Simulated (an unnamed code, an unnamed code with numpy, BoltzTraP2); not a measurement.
# HgI (Moschelite): deformation potentials from strained cells, part 2 of 2

Wanted: volume and shear deformation potentials of HgI (Moschelite), with elastic constants from the same runs. The cell was relaxed beforehand at this level; its volume lies 10.6 % under that of the starting entry.

unnamed code; DFT PBEsol+D3(BJ), scalar-relativistic, plane waves, PAW.

So far. Step 5 (Strained cell: uniform, -0.5 %): The pressure is 0.55 GPa.

The database entry behind the starting cell is an old determination (1927), so it need not match the best structure at ambient conditions.

### 9. Strained cell: along z, -0.5 %

The cell differs from the one that the last finished run ended in (a 6.705 → 6.654 Å, b 6.705 → 6.654 Å, c 6.705 → 6.654 Å, α 139.4 → 139.1°, β 139.4 → 139.1°, γ 58.8 → 59.3°).

Contents of input.yaml:

```yaml
crystal:
  lattice:
    - [-2.3271141066, 2.3271141066, 5.7830614899]
    - [2.3271141066, -2.3271141066, 5.7830614899]
    - [2.3271141066, 2.3271141066, -5.7830614899]
  atoms:
    - { symbol: Hg, position: [0.112310926, 0.112310926, 0.0] }
    - { symbol: Hg, position: [0.887689074, 0.887689074, 0.0] }
    - { symbol: I, position: [0.3510657742, 0.3510657742, 0.0] }
    - { symbol: I, position: [0.6489342258, 0.6489342258, 0.0] }
kpoints:
  mp_grid: { grid: [6, 6, 6] }
hamiltonian:
  xc: pbesol
  dispersion: d3bj
scf:
  occupations: { method: gaussian, width: 0.01 }
  n_extra_bands: 7
output:
  forces: true
  stress: true
  eigenvalues: true
  eigenstates:
    kpoints:
      - [-0.316081553, -0.316081553, 0.316081553]
      - [0.25, 0.25, 0.25]
      - [-0.201867582, 0.201867582, -0.201867582]
      - [-0.201867582, 0.201867582, 0.201867582]
  write_potential: true
  volumetric_format: npy
relax:
  adjacent_minimum: "off"
  f_tol: 0.002
  max_steps: 30
```

On the command line:

```bash
dft run input.yaml --threads 2 --pin off --max-ram 5120MiB --backend cpu --events-out ev --progress --plain --runs-dir out
```

It took 12 s on 2 threads of Intel Xeon Platinum 8375C at 2.90GHz (Ice Lake), shared host; peak memory 0.58 GiB; 23 s of CPU time.

From the run's Fermi level; bands 1 to 37 are filled. Levels at the listed points:

```
     k1       k2       k3  band 35 (eV)  band 36 (eV)  band 37 (eV)  band 38 (eV)  band 39 (eV)  band 40 (eV)
-0.3161  -0.3161   0.3161        -1.578        -1.578        -1.209        0.4285         4.473         5.085
   0.25     0.25     0.25        -2.421        -2.421        -1.326        0.4968         4.535         4.535
-0.2019   0.2019  -0.2019          -1.6       -0.9813       -0.3591         1.982          2.42         3.136
-0.2019   0.2019   0.2019          -1.6       -0.9813       -0.3591         1.982          2.42         3.136
```

### 10. Deformation potentials

Levels of different cells share no zero. Differences between bands need none; single edges are taken against the potential at the nuclei and a deep semicore band.

This step: DFT PBEsol+D3(BJ), scalar-relativistic, plane waves, PAW (unnamed code with numpy post-processing).

This step gave:

```yaml
modulus_for_uniform_scaling_voigt: 34.7 GPa
conduction_volume_potential: -0.637 eV, from the deepest semicore band
valence_volume_potential: -3.496 eV, from the deepest semicore band
longitudinal_constants: 26.2, 26.2, 128.3 GPa, along x, y and z of the run's Cartesian frame, ions relaxed
effective_acoustic_potentials: 3.83, 3.6 eV, electrons and holes, as the scattering model takes them: the volume part, with a shear part where a uniaxial potential or b and d were obtained; below cubic symmetry the r.m.s. over the strain directions that were run, each counted once
bulk_modulus: 25.3 GPa
volume_deformation_potential_of_the_gap: 2.859 eV, dE_gap/dlnV
pressure_coefficient_of_the_gap: -227.8 meV/GPa
```

Central differences at +-0.005; hydro per unit volume strain; mean over a degenerate set; potential at the nuclei: smooth potential under a Gaussian of 0.2 Å, mean over atoms; neither reference gives absolute potentials. Deformation, by row:

```
strain        band       point  kx (Å⁻¹)  ky (Å⁻¹)  kz (Å⁻¹)  dE/d(strain), from the electrostatic potential at the nuclei (eV)  the same from the deepest semicore band (eV)  lowest branch less the mean (eV)  highest branch less the mean (eV)
 hydro  conduction    Γ-M 0.63         0         0    -0.342                                                             -1.173                                        -0.637                                 -                                  -
 hydro  conduction           P    -0.675    -0.675      0.27                                                             -1.181                                        -0.645                                 -                                  -
 hydro     valence  Γ-S_0 0.70         0    -0.545         0                                                             -4.032                                        -3.496                                 -                                  -
    xx  conduction    Γ-M 0.63         0         0    -0.342                                                              0.869                                          1.63                                 -                                  -
    xx  conduction           P    -0.675    -0.675      0.27                                                              1.272                                         2.034                                 -                                  -
    xx     valence  Γ-S_0 0.70         0    -0.545         0                                                             -7.107                                        -6.346                                 -                                  -
    xx     valence  Γ-S_0 0.70     0.545         0         0                                                             -3.569                                        -2.807                                 -                                  -
    zz  conduction    Γ-M 0.63         0         0    -0.342                                                             -5.262                                        -5.167                                 -                                  -
    zz  conduction           P    -0.675    -0.675      0.27                                                             -6.093                                        -5.999                                 -                                  -
    zz     valence  Γ-S_0 0.70         0    -0.545         0                                                             -1.435                                        -1.341                                 -                                  -
```

One per cent more volume, by uniform scaling, moves the gap of 0.77 eV by +29 meV.

### 11. Summary of results

| Property | Result |
| --- | --- |
| modulus for uniform scaling (Voigt) | 34.7 GPa |
| conduction volume potential | -0.637 eV, from the deepest semicore band |
| valence volume potential | -3.496 eV, from the deepest semicore band |
| longitudinal constants | 26.2, 26.2, 128.3 GPa, along x, y and z of the run's Cartesian frame, ions relaxed |
| effective acoustic potentials | 3.83, 3.6 eV, electrons and holes, as the scattering model takes them: the volume part, with a shear part where a uniaxial potential or b and d were obtained; below cubic symmetry the r.m.s. over the strain directions that were run, each counted once |
| bulk modulus | 25.3 GPa |
| volume deformation potential of the gap | 2.859 eV, dE_gap/dlnV |
| pressure coefficient of the gap | -227.8 meV/GPa |

**Reading.** The gap changes by 2.86 eV per unit of uniform volume strain, and by -228 meV per GPa of hydrostatic pressure. Uniform shrinking of the cell narrows the gap. Pressure strains the axes unevenly, the soft one most, so the pressure coefficient follows from the strain along each axis and is not the volume potential over the bulk modulus. Differences between bands need no reference. Shifts of a single edge depend on the reference, and neither one used here is absolute. Spin–orbit coupling is left out, which can shift and split bands of the heavier elements. Below cubic symmetry pressure strains the axes unequally, so the pressure coefficient is built from the potentials along the axes and differs from −a/B.

[Launcher and loader lines and one remark on files are left out of these logs.]

[Logs are printed without paths, hosts, clocks, repeated set-up lines and the standing remarks that a program may print on its own settings, such as how far it seeks lower states.]

[Hosts, paths, dates, database ids (printed as entryN), source tags and the programs' standing remarks are cut or masked in the printed files.]
